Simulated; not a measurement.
# BP (F-43m): P_B, q = 0

How does the lattice of BP (F-43m) respond to P_B at charge 0, and which states lie at the filling edge? The model is a cell of 54 host atoms with 1 B taken out and 1 P put in.

Calculated with an electronic-structure code; plane-wave PAW DFT, r2SCAN; relaxation and single points of a defect supercell.

## 1. Set-up

The cell holds 54 atoms: 26 B and 28 P. Its edges and angles: a = 9.623 Å, b = 9.623 Å, c = 9.623 Å, α = 60.0°, β = 60.0°, γ = 60.0°. It derives from BP (space group F-43m). Nearest the centre at fractional (0.667, 0.333, 0.667): P47 at 0.00 Å, P22 at 1.96 Å, P40 at 1.96 Å, P24 at 1.96 Å, P28 at 1.96 Å, B41 at 3.21 Å, B35 at 3.21 Å, B29 at 3.21 Å.

As a file:

```xyz
54
Lattice="0.0000 6.8046 6.8046 6.8046 0.0000 6.8046 6.8046 6.8046 0.0000" Properties=species:S:1:pos:R:3 pbc="T T T"
B     0.0000    0.0000    0.0000
P     3.4023    3.4023    3.4023
B     2.2682    2.2682    0.0000
P     5.6705    5.6705    3.4023
B     4.5364    4.5364    0.0000
P     7.9386    7.9386    3.4023
B     2.2682    0.0000    2.2682
P     5.6705    3.4023    5.6705
B     4.5364    2.2682    2.2682
P     7.9386    5.6705    5.6705
B     6.8046    4.5364    2.2682
P    10.2068    7.9386    5.6705
B     4.5364    0.0000    4.5364
P     7.9386    3.4023    7.9386
B     6.8046    2.2682    4.5364
P    10.2068    5.6705    7.9386
B     9.0727    4.5364    4.5364
P    12.4750    7.9386    7.9386
B     0.0000    2.2682    2.2682
P     3.4023    5.6705    5.6705
B     2.2682    4.5364    2.2682
P     5.6705    7.9386    5.6705
B     4.5364    6.8046    2.2682
P     7.9386   10.2068    5.6705
B     2.2682    2.2682    4.5364
P     5.6705    5.6705    7.9386
B     4.5364    4.5364    4.5364
P     7.9386    7.9386    7.9386
B     6.8046    6.8046    4.5364
P    10.2068   10.2068    7.9386
B     4.5364    2.2682    6.8046
P     7.9386    5.6705   10.2068
B     6.8046    4.5364    6.8046
P    10.2068    7.9386   10.2068
B     9.0727    6.8046    6.8046
P    12.4750   10.2068   10.2068
B     0.0000    4.5364    4.5364
P     3.4023    7.9386    7.9386
B     2.2682    6.8046    4.5364
P     5.6705   10.2068    7.9386
B     4.5364    9.0727    4.5364
P     7.9386   12.4750    7.9386
B     2.2682    4.5364    6.8046
P     5.6705    7.9386   10.2068
B     4.5364    6.8046    6.8046
P     7.9386   10.2068   10.2068
P     6.8046    9.0727    6.8046
P    10.2068   12.4750   10.2068
B     4.5364    4.5364    9.0727
P     7.9386    7.9386   12.4750
B     6.8046    6.8046    9.0727
P    10.2068   10.2068   12.4750
B     9.0727    9.0727    9.0727
P    12.4750   12.4750   12.4750
```

The host's dielectric constants go in as inputs: 9.31 for the electrons alone, 9.42 with the ions, computed on the host (DFPT, PBEsol, on the r2SCAN cell), and a cell off the functional's own equilibrium shifts the ionic part.

The cell's shortest repeat is 9.6 Å.

## 2. Relaxing the atoms, r2SCAN

Random displacements of about 0.05 Å break the site symmetry at the start, so that the relaxation can reach a distorted minimum if there is one. Forces are taken on a 2×2×2 shifted mesh.

q0.relax/input.yaml reads:

```yaml
crystal:
  lattice:
    - [0.0, 2.26818541, 2.26818541]
    - [2.26818541, 0.0, 2.26818541]
    - [2.26818541, 2.26818541, 0.0]
  atoms:
    - { symbol: B, position: [0.0, 0.0, 0.0] }
    - { symbol: P, position: [0.75, 0.75, 0.75] }
  supercell: [3, 3, 3]
  defects: [{ substitution: { at: 46, symbol: P } }]
basis:
  ecutwfc: 500
  xc_grid: 2
hamiltonian:
  xc: r2scan
  pseudopotentials: { kind: paw, paw: { folder: soft_1 } }
kpoints:
  mp_grid: { grid: [2, 2, 2], shift: [0.5, 0.5, 0.5] }
scf:
  occupations: { method: fixed }
  max_iter: 100
output:
  forces: true
  charged_corrections: { epsilon: 9.31, static_epsilon: 9.42 }
relax:
  f_tol: 0.02
  max_steps: 80
  random_displacement: { amplitude: 0.05, seed: 5102 }
checkpoint:
  write: "../q0.relax.run"
  compress: false
  write_wavefunctions: true
  write_every: 100000
```

Run with:

```console
$ dft run input.yaml --threads 4 --pin off --max-ram 7536MiB --backend cpu --events-out ev --progress --plain --runs-dir out
```

Numbers of over 12 decimals in the logs are rounded to 6 here.

The program printed:

```text
[... repeated set-up lines and file paths are left out, and long positions are rounded to six places ...]
Engine: dft, aarch64-unknown-linux-gnu
Pseudopotentials: kind: paw
Pseudopotential: B, paw, valence charge 3, recommended cutoff 500 eV (meta_gga), soft_1/B.paw
Pseudopotential: P, paw, valence charge 5, recommended cutoff 500 eV (meta_gga), soft_1/P.paw
Functional definition: r2SCAN
  parameter k0 = 0.174
  parameter k1 = 0.065
  parameter a1 = 4.9479
  exchange = r2scan_x(k0 = k0, k1 = k1, a1 = a1)
  correlation = r2scan_c
Crystal: 54 atoms, lattice volume = 630.129 Å³
Basis set: ecut = 500 eV, 16049 PW (Γ), exchange–correlation on 144×144×144 points (8 copies of the dense FFT grid, shifted against one another)
Bands: 163, of which v1, the nominal top of the filled ones, is band 109 counted from 1 (108 counted from 0)
Symmetry: 1 space group operations
k-points: 4 of 8 (time reversal used)
Non-local potential: B, projectors of the file, l = 0: 2, l = 1: 2, l = 2: 1
Non-local potential: P, projectors of the file, l = 0: 2, l = 1: 2, l = 2: 1
PAW form: soft (Blöchl's): semilocal exchange-correlation on the pseudo side does not see the compensation charge
PAW frozen core: B, regenerated for the run's functional (the file was generated under x = pbe(κ = 0.804, μ = 0.219515), c = pbe(β = 0.066725))
PAW frozen core: P, regenerated for the run's functional (the file was generated under x = pbe(κ = 0.804, μ = 0.219515), c = pbe(β = 0.066725))
PAW one-centre angular grid: B, 302 points (default); XC on 223 of its mesh's 2233 points in the sphere
PAW one-centre angular grid: P, 302 points (default); XC on 160 Gauss nodes
Initial density: superposition of atomic densities (chi_scale 0.1, normalization cell, long waves kept (reshape's long-wave potential 0.03 eV rms))
Initial wavefunctions: pseudopotential atomic-orbital guess
Functional: x = r2scan, c = r2scan; τ floored in thin density (d = 2e-4 eV/Å³)
SCF iter   1: F=—  HF=-25356.952378 eV  |F-HF|=—  |Δ(HF+E_count)|=         —  Δρ=8.62e-2  dr2=5.41e1  dr2_τ=5.66e0  ethr=3.10e-3  ⟨swp⟩=7.0  Hψ=2408  notcnv=0  defer=205
preconditioner: auto → Resta (q_TF=auto, 2.286 Å⁻¹)  ε∞=4.5  [insulator: Δε(μ)=0.001 eV  Ē_g=11.708 eV  n_scr=136 (ndim 8)  ℏωp=21.8 eV  f_vac=0.000  ε∞_Penn≈4.5]
SCF iter   2: F=—  HF=-25346.990351 eV  |F-HF|=—  |Δ(HF+E_count)|=    9.96e0  Δρ=4.28e-2  dr2=1.10e1  dr2_τ=2.67e-1  ethr=3.10e-3  ⟨swp⟩=4.5  Hψ=1185  notcnv=0  defer=205
SCF iter   3: F=—  HF=-25345.919591 eV  |F-HF|=—  |Δ(HF+E_count)|=    1.07e0  Δρ=9.44e-3  dr2=6.27e-1  dr2_τ=1.81e-2  ethr=3.10e-3  ⟨swp⟩=2.8  Hψ=890  notcnv=0  defer=199
SCF iter   4: F=—  HF=-25345.939383 eV  |F-HF|=—  |Δ(HF+E_count)|=   1.98e-2  Δρ=1.83e-3  dr2=5.27e-2  dr2_τ=2.25e-3  ethr=2.87e-4  ⟨swp⟩=4.8  Hψ=1027  notcnv=0  defer=208
SCF iter   5: F=—  HF=-25345.940184 eV  |F-HF|=—  |Δ(HF+E_count)|=   8.01e-4  Δρ=8.05e-4  dr2=4.83e-3  dr2_τ=2.02e-4  ethr=2.42e-5  ⟨swp⟩=4.2  Hψ=1024  notcnv=0  defer=208
SCF iter   6: F=—  HF=-25345.941265 eV  |F-HF|=—  |Δ(HF+E_count)|=   1.08e-3  Δρ=4.36e-4  dr2=3.75e-3  dr2_τ=5.98e-5  ethr=2.22e-6  ⟨swp⟩=3.2  Hψ=876  notcnv=0  defer=208
SCF iter   7: F=—  HF=-25345.940936 eV  |F-HF|=—  |Δ(HF+E_count)|=   3.29e-4  Δρ=6.74e-5  dr2=2.55e-5  dr2_τ=9.90e-7  ethr=1.72e-6  ⟨swp⟩=2.8  Hψ=739  notcnv=0  defer=208
SCF iter   8: F=-25345.940940 eV  HF=-25345.940940 eV  |F-HF|=2.81e-7  |Δ(HF+E_count)|=   4.41e-6  Δρ=1.20e-5  dr2=9.52e-7  dr2_τ=7.60e-8  ethr=4.59e-9  ⟨swp⟩=6.2  Hψ=2354  notcnv=0
SCF 1 converged in 8 iterations: F = -25345.940940 eV  dr2 = 9.52e-7
  greatest PAW one-centre occupation: 0.781 electrons in one spin orbital (limit 2), on the P atom at site 46 (counted from 0), in its partial waves of l = 0
relax step   1: F+E_penalty+E_count = -25345.94093999 eV  Δ(F+E_penalty+E_count) = +0.000e0 eV  max|allowed force component| = 3.763e0 eV/Å  Δτ_max = 0.0000 Å  (8 SCF iters, dr2 threshold 1.00e-5 eV, accepted)
[... the SCF cycles and remarks between the steps are left out from here to the last step ...]
relax step   2: F+E_penalty+E_count = -25348.82825248 eV  Δ(F+E_penalty+E_count) = -2.887e0 eV  max|allowed force component| = 1.086e0 eV/Å  Δτ_max = 0.1969 Å  (5 SCF iters, dr2 threshold 1.00e-4 eV, accepted)
relax step   3: F+E_penalty+E_count = -25349.10987199 eV  Δ(F+E_penalty+E_count) = -2.816e-1 eV  max|allowed force component| = 1.334e0 eV/Å  Δτ_max = 0.2000 Å  (5 SCF iters, dr2 threshold 7.37e-5 eV, accepted)
relax step   4: F+E_penalty+E_count = -25349.25000892 eV  Δ(F+E_penalty+E_count) = -1.401e-1 eV  max|allowed force component| = 4.410e-1 eV/Å  Δτ_max = 0.1930 Å  (5 SCF iters, dr2 threshold 1.00e-4 eV, accepted)
relax step   5: F+E_penalty+E_count = -25349.27412683 eV  Δ(F+E_penalty+E_count) = -2.412e-2 eV  max|allowed force component| = 5.889e-2 eV/Å  Δτ_max = 0.0328 Å  (4 SCF iters, dr2 threshold 2.12e-5 eV, accepted)
SCF iter   1: F=—  HF=-25349.274707 eV  |F-HF|=—  |Δ(HF+E_count)|=         —  Δρ=1.75e-4  dr2=1.54e-4  dr2_τ=7.41e-5  ethr=6.24e-7  ⟨swp⟩=5.0  Hψ=1316  notcnv=0  defer=208
SCF iter   2: F=—  HF=-25349.274750 eV  |F-HF|=—  |Δ(HF+E_count)|=   4.35e-5  Δρ=9.88e-5  dr2=3.82e-5  dr2_τ=3.42e-7  ethr=7.07e-8  ⟨swp⟩=2.0  Hψ=868  notcnv=0  defer=208
SCF iter   3: F=—  HF=-25349.274542 eV  |F-HF|=—  |Δ(HF+E_count)|=   2.08e-4  Δρ=1.58e-5  dr2=1.72e-6  dr2_τ=7.57e-8  ethr=1.75e-8  ⟨swp⟩=2.0  Hψ=714  notcnv=0  defer=208
SCF iter   4: F=—  HF=-25349.274543 eV  |F-HF|=—  |Δ(HF+E_count)|=   2.31e-7  Δρ=3.58e-6  dr2=1.02e-7  dr2_τ=3.65e-9  ethr=7.88e-10  ⟨swp⟩=3.0  Hψ=797  notcnv=0  defer=208
SCF iter   5: F=-25349.274543 eV  HF=-25349.274543 eV  |F-HF|=1.27e-9  |Δ(HF+E_count)|=   3.23e-8  Δρ=1.15e-6  dr2=8.14e-9  dr2_τ=2.74e-10  ethr=4.59e-11  ⟨swp⟩=5.0  Hψ=1952  notcnv=0
SCF 6 converged in 5 iterations: F = -25349.274543 eV  dr2 = 8.14e-9
relax step   6: F+E_penalty+E_count = -25349.27454272 eV  Δ(F+E_penalty+E_count) = -4.159e-4 eV  max|allowed force component| = 1.530e-2 eV/Å  Δτ_max = 0.0042 Å  (5 SCF iters, accepted)
NSCF: frozen V_eff on 4 k-points
the band table was solved once a step of the walk had ended and its energy, with any forces and stress, was formed, with the checks that follow a solve (3976 applications of the Hamiltonian). They found nothing against the state; [...]
iter 1 solved again at ethr=3.74e-12 eV; its pass at ethr=3.10e-3 eV (dr2=8.16e-9 eV) is discarded
SCF iter   1: F=—  HF=-25349.274543 eV  |F-HF|=—  |Δ(HF+E_count)|=         —  Δρ=1.15e-6  dr2=8.16e-9  dr2_τ=2.74e-10  ethr=3.74e-12  ⟨swp⟩=1.0  Hψ=1820  notcnv=0
SCF iter   2: F=-25349.274543 eV  HF=-25349.274543 eV  |F-HF|=1.45e-9  |Δ(HF+E_count)|=   1.98e-9  Δρ=7.01e-7  dr2=2.35e-9  dr2_τ=4.33e-11  ethr=3.74e-12  ⟨swp⟩=3.0  Hψ=1286  notcnv=0
SCF 7 converged in 2 iterations: F = -25349.274543 eV  dr2 = 2.35e-9
NSCF: frozen V_eff on 4 k-points
the band table was solved once a step of the walk had ended and its energy, with any forces and stress, was formed, with the checks that follow a solve (2480 applications of the Hamiltonian). They found nothing against the state; [...]
SCF converged after 2 iterations
Free energy (F): -25349.274543 eV
Harris-Foulkes:  -25349.274543 eV  (|F-HF|=1.45e-9)
Internal energy: -25349.274543 eV  (E = F + TS)
E sigma→0 (E₀):  -25349.274543 eV
Fermi energy:    10.764597 eV
--- Per-component energies (eV) ---
  E_band       = 545.103499
  E_kinetic    = 3295.779212
  E_local      = -1628.033921  (includes V_loc(G=0)·N_el)
  E_nonlocal   = 1074.184234
  E_hartree    = 462.968993
  E_xc         = -2783.285858
  E_vxc        = -2976.514051  (∫ρ·V_xc dr)
  E_paw        = -17918.645365  (= ΣΔE_a)
  E_vpaw       = -281.434868  (= ΣTr[D̂ρ^β])
  E_aug_tail   = 0.000007  (compensation charges beyond the density's cutoff)
  E_vtau       = 135.184880  (kinetic-family band-sum trace: ∫τ·v_τ [+ j·A + Jᵃ·Aᵃ] dr)
  E_ewald      = -7849.218763
  E_core_change = -3.023081  (= ΣΔE_core)
  E_smearing   = -0.000000  (= −TS)
  E_closure    = 0.000000  (closes the sum)
  Σ components = -25349.274543   (vs F -25349.274543, Δ=0.00e0)
--- Forces (eV/Å), atoms counted from 1 ---
  atom   1  B     -0.00083379    -0.00003497    -0.00236960
  atom   2  P      0.00083041     0.00106571    -0.00435765
  [... 19 atoms left out ...]
  atom  22  P      0.00997317     0.01378223     0.01256985
  [... 1 atom left out ...]
  atom  24  P      0.00243073    -0.00772190     0.00095873
  atom  25  B     -0.00144502     0.00146527     0.00328866
  [... 2 atoms left out ...]
  atom  28  P      0.00142596     0.00132145    -0.00353177
  atom  29  B      0.00123161    -0.00115829     0.00056558
  [... 5 atoms left out ...]
  atom  35  B     -0.00091417     0.00056384     0.00430891
  [... 4 atoms left out ...]
  atom  40  P     -0.00480329    -0.00283393     0.00041629
  atom  41  B     -0.00025025    -0.00015805    -0.00083289
  [... 3 atoms left out ...]
  atom  45  B      0.00150613    -0.00040777     0.00118561
  [... 1 atom left out ...]
  atom  47  P     -0.01526857    -0.00475761    -0.01104288
  [... 7 atoms left out ...]
  max |Σ_I F_I| component: 1.99e-3 eV/Å
--- Band table (eV) ---
  k-point 0: bands = ["-7.0691", "-6.0456", "-5.5197", "-5.2355", [... 155 left out ...] "15.6575", "15.7912", "15.7915", "16.7435"]
  k-point 1: bands = ["-6.8325", "-6.2740", "-5.9235", "-5.5429", [... 155 left out ...] "15.7105", "15.7924", "15.8431", "15.9058"]
  [... further k-points left out ...]
--- Relaxed structure (6 steps of the walk, 6 accepted, 0 SCFs on fresh bases) ---
  F+E_penalty+E_count = -25349.27454272 eV   max|allowed force component| = 1.530e-2 eV/Å
  atoms:
    - { symbol: B, position: [0.000635, -0.000988, 0.000158] }
    - { symbol: P, position: [0.250910, 0.249308, 0.250433] }
    [... 19 atoms left out ...]
    - { symbol: P, position: [0.577657, 0.243345, 0.577215] }
    [... 1 atom left out ...]
    - { symbol: P, position: [0.572715, 0.238253, 0.945924] }
    - { symbol: B, position: [0.329767, 0.333559, 0.002709] }
    [... 2 atoms left out ...]
    - { symbol: P, position: [0.572671, 0.612089, 0.572137] }
    - { symbol: B, position: [0.330936, 0.334564, 0.668463] }
    [... 5 atoms left out ...]
    - { symbol: B, position: [0.329747, 0.668799, 0.667480] }
    [... 4 atoms left out ...]
    - { symbol: P, position: [0.946243, 0.238357, 0.572288] }
    - { symbol: B, position: [0.668917, -0.003398, 0.668459] }
    [... 3 atoms left out ...]
    - { symbol: B, position: [0.668917, 0.334560, 0.330475] }
    [... 1 atom left out ...]
    - { symbol: P, position: [0.669786, 0.335660, 0.669453] }
    [... 7 atoms left out ...]
```

Wall time 4.4 min (4 threads of Arm Neoverse N1, shared host); peak memory 3 GiB; 17 min of CPU time.

Relaxation path:

```csv
step,energy less that of the first step (eV),largest force component (eV/Å)
1,0.0000,3.7626
2,-2.8873,1.0860
3,-3.1689,1.3340
4,-3.3091,0.4410
5,-3.3332,0.0589
6,-3.3336,0.0153
```

The atoms that moved most (Å, from the sites as typed, ahead of the random displacement, the mean shift of all atoms taken out):

```csv
atom,dx,dy,dz,length
P28,0.121,-0.154,0.122,0.231
P24,0.121,0.122,-0.153,0.230
P40,-0.152,0.121,0.121,0.229
P22,-0.085,-0.085,-0.085,0.147
P47,0.037,0.035,0.036,0.062
B51,-0.011,-0.024,0.022,0.034
B37,-0.011,0.022,-0.024,0.034
B35,0.022,-0.024,-0.011,0.034
```

The largest force component ends at 0.0153 eV/Å, within the tolerance of 0.02 eV/Å. The energy fell by 3.33 eV, counted from the randomly displaced start.

Neighbours of P47 at the end:

```csv
atom,distance (Å)
P28,2.174
P40,2.174
P24,2.174
P22,2.174
B53,3.182
B43,3.182
B11,3.183
B35,3.240
B25,3.240
B51,3.241
B9,3.241
B37,3.241
B5,3.242
B29,3.271
B45,3.272
B41,3.272
```

[end of part 1 of 2]

[Logs are printed without paths, hosts, clocks, repeated set-up lines and the standing remarks that a program may print on its own settings, such as how far it seeks lower states.]

[Hosts, paths, dates, database ids (printed as entryN), source tags and the programs' standing remarks are cut or masked in the printed files.]

[A defect's name tells the site on which it was built; relaxed atoms can leave that site.]

[For some hosts the program warned that the k-mesh of the response run may be too coarse for force constants and the static dielectric constant; such warnings are not shown here.]
